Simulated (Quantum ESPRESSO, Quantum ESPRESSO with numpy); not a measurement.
# AlP: band edges against volume, part 3 of 3

How do the gap and the masses of AlP follow its volume? The cell was relaxed beforehand at this level; its volume lies 0.9 % over that of the starting entry.

Quantum ESPRESSO 7.5; DFT PBEsol, scalar-relativistic, plane waves, GBRV ultrasoft pseudopotentials.

So far, gap (eV): step 4 (band edges, V/V0 = 1) 1.45; step 10 (cell volume -4.0 %) 1.37; step 12 (cell volume +4.0 %) 1.52; step 14 (cell volume -6.0 %) 1.32; step 16 (cell volume +6.0 %) 1.56.

The database entry behind the starting cell differs from later determinations by our own check (0.1 to 0.3 % short, probably kX units), so it need not match the best structure at ambient conditions.

### Step 17. Cell, V/V0 = 0.91

The cell differs from the one that the last finished run ended in (a 3.942 → 3.746 Å, b 3.942 → 3.746 Å, c 3.942 → 3.746 Å).

Input file scf.in:

```
&control
   calculation = 'scf'
   prefix = 'x'
   outdir = './tmp'
   pseudo_dir = './pseudo'
   tprnfor = .true.
   tstress = .true.
/
&system
   ibrav = 0
   nat = 2
   ntyp = 2
   ecutwfc = 40.0
   ecutrho = 240.0
   occupations = 'smearing'
   smearing = 'gaussian'
   degauss = 0.001
/
&electrons
   conv_thr = 1.0d-10
   mixing_beta = 0.7
   electron_maxstep = 100
/
ATOMIC_SPECIES
 Al     26.9815  Al.upf
 P      30.9738  P.upf
CELL_PARAMETERS angstrom
     0.000000000    2.649175490    2.649175490
     2.649175490    0.000000000    2.649175490
     2.649175490    2.649175490    0.000000000
ATOMIC_POSITIONS crystal
 Al     0.000000000   0.000000000   0.000000000
 P      0.750000000   0.750000000   0.750000000
K_POINTS automatic
 8 8 8 0 0 0
```

The run is started by

```bash
> OMP_NUM_THREADS=1 mpirun -n 3 pw.x -nk 3 -in scf.in > scf.out
```

Log:

```text
[banner, memory and clock lines left out]
Program PWSCF v.7.5

     Message from routine setup:
     using ibrav=0 with symmetry is DISCOURAGED, use correct ibrav instead

     G-vector sticks info

     bravais-lattice index     =            0
     lattice parameter (alat)  =       7.0799  a.u.
     unit-cell volume          =     250.9336 (a.u.)^3
     number of atoms/cell      =            2
     number of atomic types    =            2
[...]
Total force =     0.000000     Total SCF correction =     0.000000

     Computing stress (Cartesian axis) and pressure

          total   stress  (Ry/bohr**3)                   (kbar)     P=       99.38
   0.00067559  -0.00000000   0.00000000           99.38       -0.00        0.00
  -0.00000000   0.00067559   0.00000000           -0.00       99.38        0.00
   0.00000000   0.00000000   0.00067559            0.00        0.00       99.38

     XML data file, charge density, pseudopotentials, collected wavefunctions
[key lines of the parts left out:]
!    total energy              =     -22.21963999 Ry
the Fermi energy is     6.4218 ev
convergence has been achieved in   7 iterations
```

Elapsed: 4.9 s, on 3 MPI ranks of Intel Xeon at 2.80GHz (Skylake/Cascade Lake), shared host; peak memory 0.21 GiB.

The pressure is 9.94 GPa.

The run ends at a pressure of 9.94 GPa.

### Step 18. Band edges, V/V0 = 0.91

Input file bands.in:

```
&control
  verbosity = 'high'
   calculation = 'bands'
   prefix = 'x'
   outdir = './tmp'
   pseudo_dir = './pseudo'
/
&system
  nbnd = 12
   ibrav = 0
   nat = 2
   ntyp = 2
   ecutwfc = 40.0
   ecutrho = 240.0
   occupations = 'smearing'
   smearing = 'gaussian'
   degauss = 0.001
/
&electrons
  diago_full_acc = .true.
  diago_thr_init = 1.0d-9
   conv_thr = 1.0d-10
   mixing_beta = 0.7
   electron_maxstep = 100
/
ATOMIC_SPECIES
 Al     26.9815  Al.upf
 P      30.9738  P.upf
CELL_PARAMETERS angstrom
     0.000000000    2.649175490    2.649175490
     2.649175490    0.000000000    2.649175490
     2.649175490    2.649175490    0.000000000
ATOMIC_POSITIONS crystal
 Al     0.000000000   0.000000000   0.000000000
 P      0.750000000   0.750000000   0.750000000
K_POINTS crystal
 106
   0.000000000  0.500000000  0.500000000 1
   0.000000000  0.516865175  0.516865175 1
   0.016865175  0.500000000  0.516865175 1
   0.016865175  0.516865175  0.500000000 1
   0.011925480  0.511925480  0.523850959 1
  -0.011925480  0.511925480  0.500000000 1
   0.011925480  0.523850959  0.511925480 1
  -0.011925480  0.500000000  0.511925480 1
      [... 98 more points cut here ...]
```

The run is started by

```bash
> OMP_NUM_THREADS=1 mpirun -n 3 pw.x -nk 3 -in bands.in > bands.out
```

Log:

```text
[banner, memory and clock lines left out]
Program PWSCF v.7.5

     Atomic positions and unit cell read from directory:
     ./tmp/x.save/

     Message from routine setup:
     using ibrav=0 with symmetry is DISCOURAGED, use correct ibrav instead

     G-vector sticks info

     bravais-lattice index     =            0
     lattice parameter (alat)  =       7.0799  a.u.
     unit-cell volume          =     250.9336 (a.u.)^3
     number of atoms/cell      =            2
     number of atomic types    =            2
     number of electrons       =         8.00
[...]
18.3558  18.3558  18.7482  18.9108

          k = 0.7071 0.0239 0.0000 (  1092 PWs)   bands (ev):

    -3.5322   0.1778   3.5084   3.5106   7.1402   8.1986  17.4568  17.5733
    18.0136  18.1965  18.9424  19.0689

          k = 0.7071 0.0000 0.0239 (  1092 PWs)   bands (ev):

    -3.5322   0.1778   3.5084   3.5106   7.1402   8.1986  17.4568  17.5733
    18.0136  18.1965  18.9424  19.0689

     [... levels at further points cut ...]
          k = 0.0103-0.0103-0.0103 (  1067 PWs)   bands (ev):

    -6.2361   5.8398   5.8608   5.8608   9.8145  10.4618  10.4644  10.4644
    14.7294  14.7294  16.5122  18.3364

     XML data file, pseudopotentials, collected wavefunctions
```

The job ended after 16 s (3 MPI ranks; peak memory 0.21 GiB).

Principal masses from central differences at 0.008 and 0.03 1/Å; none where several bands meet, where no mass tensor could be fitted or where the gap at the point is too small for a parabola; 0.04 and 0.08 1/Å away from Γ, extrapolated to zero step, since the plane-wave count jumps with k. Band extrema:

| band | point | k1 | k2 | k3 | valleys in the zone | degeneracy | E - E_VBM (eV) | direct gap there (eV) | m1 (m_e) | m2 (m_e) | m3 (m_e) | DOS mass of one valley (m_e) | conductivity mass (m_e) | non-parabolicity (1/eV) |
| --- | --- | --- | --- | --- | --- | --- | --- | --- | --- | --- | --- | --- | --- | --- |
| conduction | X | 0 | 0.5 | 0.5 | 3 | 1 | 1.25 | 3.59 | 0.229 | 0.229 | 0.719 | 0.336 | 0.297 | - |
| valence | Γ | 0 | 0 | 0 | 1 | 3 | 0 | 3.935 | - | - | - | - | - | - |

The gap is 1.250 eV, -199 meV against the first member of the series.

### Step 19. Cell, V/V0 = 0.88

The cell differs from the one that the last finished run ended in (a 3.746 → 3.705 Å, b 3.746 → 3.705 Å, c 3.746 → 3.705 Å).

scf.in: that of step 17 with these lines changed.

```diff
@@ -27,5 +27,5 @@
 CELL_PARAMETERS angstrom
-     0.000000000    2.649175490    2.649175490
-     2.649175490    0.000000000    2.649175490
-     2.649175490    2.649175490    0.000000000
+     0.000000000    2.619737770    2.619737770
+     2.619737770    0.000000000    2.619737770
+     2.619737770    2.619737770    0.000000000
 ATOMIC_POSITIONS crystal
```

The run is started by

```bash
> OMP_NUM_THREADS=1 mpirun -n 3 pw.x -nk 3 -in scf.in > scf.out
```

Log:

```text
[banner, memory and clock lines left out]
Program PWSCF v.7.5

     Message from routine setup:
     using ibrav=0 with symmetry is DISCOURAGED, use correct ibrav instead

     G-vector sticks info

     bravais-lattice index     =            0
     lattice parameter (alat)  =       7.0012  a.u.
     unit-cell volume          =     242.6610 (a.u.)^3
     number of atoms/cell      =            2
     number of atomic types    =            2
[...]
Total force =     0.000000     Total SCF correction =     0.000000

     Computing stress (Cartesian axis) and pressure

          total   stress  (Ry/bohr**3)                   (kbar)     P=      144.11
   0.00097962   0.00000000  -0.00000000          144.11        0.00       -0.00
   0.00000000   0.00097962  -0.00000000            0.00      144.11       -0.00
  -0.00000000  -0.00000000   0.00097962           -0.00       -0.00      144.11

     XML data file, charge density, pseudopotentials, collected wavefunctions
[key lines of the parts left out:]
!    total energy              =     -22.21281954 Ry
the Fermi energy is     6.8226 ev
convergence has been achieved in   7 iterations
```

The job ended after 4.8 s (3 MPI ranks; peak memory 0.21 GiB; 14 s of CPU time).

The pressure is 14.41 GPa.

The run ends at a pressure of 14.41 GPa.

### Step 20. Band edges, V/V0 = 0.88

Input file bands.in:

```
&control
  verbosity = 'high'
   calculation = 'bands'
   prefix = 'x'
   outdir = './tmp'
   pseudo_dir = './pseudo'
/
&system
  nbnd = 12
   ibrav = 0
   nat = 2
   ntyp = 2
   ecutwfc = 40.0
   ecutrho = 240.0
   occupations = 'smearing'
   smearing = 'gaussian'
   degauss = 0.001
/
&electrons
  diago_full_acc = .true.
  diago_thr_init = 1.0d-9
   conv_thr = 1.0d-10
   mixing_beta = 0.7
   electron_maxstep = 100
/
ATOMIC_SPECIES
 Al     26.9815  Al.upf
 P      30.9738  P.upf
CELL_PARAMETERS angstrom
     0.000000000    2.619737770    2.619737770
     2.619737770    0.000000000    2.619737770
     2.619737770    2.619737770    0.000000000
ATOMIC_POSITIONS crystal
 Al     0.000000000   0.000000000   0.000000000
 P      0.750000000   0.750000000   0.750000000
K_POINTS crystal
 106
   0.000000000  0.500000000  0.500000000 1
   0.000000000  0.516677769  0.516677769 1
   0.016677769  0.500000000  0.516677769 1
   0.016677769  0.516677769  0.500000000 1
   0.011792963  0.511792963  0.523585927 1
  -0.011792963  0.511792963  0.500000000 1
   0.011792963  0.523585927  0.511792963 1
  -0.011792963  0.500000000  0.511792963 1
      [... 98 more points cut here ...]
```

The run is started by

```bash
> OMP_NUM_THREADS=1 mpirun -n 3 pw.x -nk 3 -in bands.in > bands.out
```

Log:

```text
[banner, memory and clock lines left out]
Program PWSCF v.7.5

     Atomic positions and unit cell read from directory:
     ./tmp/x.save/

     Message from routine setup:
     using ibrav=0 with symmetry is DISCOURAGED, use correct ibrav instead

     G-vector sticks info

     bravais-lattice index     =            0
     lattice parameter (alat)  =       7.0012  a.u.
     unit-cell volume          =     242.6610 (a.u.)^3
     number of atoms/cell      =            2
     number of atomic types    =            2
     number of electrons       =         8.00
[...]
18.8880  18.8880  19.3896  19.5157

          k = 0.7071 0.0236 0.0000 (  1034 PWs)   bands (ev):

    -3.2646   0.4028   3.7871   3.7891   7.4172   8.5292  18.0730  18.2105
    18.5483  18.7118  19.5582  19.6773

          k = 0.7071 0.0000 0.0236 (  1034 PWs)   bands (ev):

    -3.2646   0.4028   3.7871   3.7891   7.4172   8.5292  18.0730  18.2105
    18.5483  18.7118  19.5582  19.6773

     [... levels at further points cut ...]
          k = 0.0102-0.0102-0.0102 (  1025 PWs)   bands (ev):

    -6.0989   6.1956   6.2160   6.2160  10.4606  10.8583  10.8603  10.8603
    15.1180  15.1180  17.1178  18.8393

     XML data file, pseudopotentials, collected wavefunctions
```

The job ended after 14 s (3 MPI ranks; peak memory 0.21 GiB; 40 s of CPU time).

Principal masses from central differences at 0.008 and 0.03 1/Å; none where several bands meet, where no mass tensor could be fitted or where the gap at the point is too small for a parabola; 0.04 and 0.08 1/Å away from Γ, extrapolated to zero step, since the plane-wave count jumps with k. Band extrema:

| band | point | k1 | k2 | k3 | valleys in the zone | degeneracy | E - E_VBM (eV) | direct gap there (eV) | m1 (m_e) | m2 (m_e) | m3 (m_e) | DOS mass of one valley (m_e) | conductivity mass (m_e) | non-parabolicity (1/eV) |
| --- | --- | --- | --- | --- | --- | --- | --- | --- | --- | --- | --- | --- | --- | --- |
| conduction | X | 0 | 0.5 | 0.5 | 3 | 1 | 1.171 | 3.587 | 0.225 | 0.225 | 0.702 | 0.329 | 0.291 | - |
| valence | Γ | 0 | 0 | 0 | 1 | 3 | 0 | 4.227 | - | - | - | - | - | - |

The gap is 1.171 eV, -278 meV against the first member of the series.

### Step 21. The series

This step: DFT PBEsol, scalar-relativistic, plane waves, GBRV ultrasoft pseudopotentials (Quantum ESPRESSO with numpy post-processing).

Volume imposed; symmetry fixes shape and sites; hole masses are thermal values and scatter by a few per cent. Series, by row:

| V/V0 | strain of the first free axis | strain of the second free axis | pressure (GPa) | volume (Å³/atom) | gap (eV) | VBM | CBM | electron conductivity mass (m_e) | hole conductivity mass (m_e) |
| --- | --- | --- | --- | --- | --- | --- | --- | --- | --- |
| 0.88 | - | - | 14.41 | 17.98 | 1.171 | Γ | X | 0.291 | 0.482 |
| 0.91 | - | - | 9.94 | 18.59 | 1.25 | Γ | X | 0.297 | 0.498 |
| 0.94 | - | - | 6.11 | 19.2 | 1.323 | Γ | X | 0.303 | 0.513 |
| 0.96 | - | - | 3.86 | 19.61 | 1.367 | Γ | X | 0.307 | 0.523 |
| 0.98 | - | - | 1.83 | 20.02 | 1.409 | Γ | X | 0.311 | 0.533 |
| 1 | - | - | 0 | 20.43 | 1.449 | Γ | X | 0.315 | 0.541 |
| 1.02 | - | - | -1.65 | 20.84 | 1.487 | Γ | X | 0.319 | 0.551 |
| 1.04 | - | - | -3.14 | 21.25 | 1.523 | Γ | X | 0.323 | 0.56 |
| 1.06 | - | - | -4.49 | 21.66 | 1.556 | Γ | X | 0.327 | 0.598 |

### Step 22. Results

| Quantity | Value |
| --- | --- |
| V/V0 = 0.88 | gap 1.171 eV, electron conductivity mass 0.291 mₑ, pressure 14.4 GPa |
| V/V0 = 0.91 | gap 1.250 eV, electron conductivity mass 0.297 mₑ, pressure 9.9 GPa |
| V/V0 = 0.94 | gap 1.323 eV, electron conductivity mass 0.303 mₑ, pressure 6.1 GPa |
| V/V0 = 0.96 | gap 1.367 eV, electron conductivity mass 0.307 mₑ, pressure 3.9 GPa |
| V/V0 = 0.98 | gap 1.409 eV, electron conductivity mass 0.311 mₑ, pressure 1.8 GPa |
| V/V0 = 1 | gap 1.449 eV, electron conductivity mass 0.315 mₑ, pressure 0.0 GPa |
| V/V0 = 1.02 | gap 1.487 eV, electron conductivity mass 0.319 mₑ, pressure -1.6 GPa |
| V/V0 = 1.04 | gap 1.523 eV, electron conductivity mass 0.323 mₑ, pressure -3.1 GPa |
| V/V0 = 1.06 | gap 1.556 eV, electron conductivity mass 0.327 mₑ, pressure -4.5 GPa |

**Reading.** A parabola through the 5 volumes nearest rest with the conduction minimum at X gives dE_g/dlnV = 1.94 eV at V/V0 = 1, and the pressures give a bulk modulus of 87 GPa there, so the gap moves by -22 meV/GPa. The structure type is kept, and no dislocations or phase changes relieve the strain. Masses in the series are curvatures where the edge is a single band and thermal averages where it is degenerate or crowded, so they are not all alike in kind. Semilocal functionals usually give gaps that are too small, and light masses that are too light along with them. Without spin–orbit coupling the valence top is threefold; the coupling would split off one band and change the heavy-hole masses.

[Launcher and loader lines and one remark on files are left out of these logs.]

[Logs are printed without paths, hosts, clocks, repeated set-up lines and the standing remarks that a program may print on its own settings, such as how far it seeks lower states.]

[Hosts, paths, dates, database ids (printed as entryN), source tags and the programs' standing remarks are cut or masked in the printed files.]
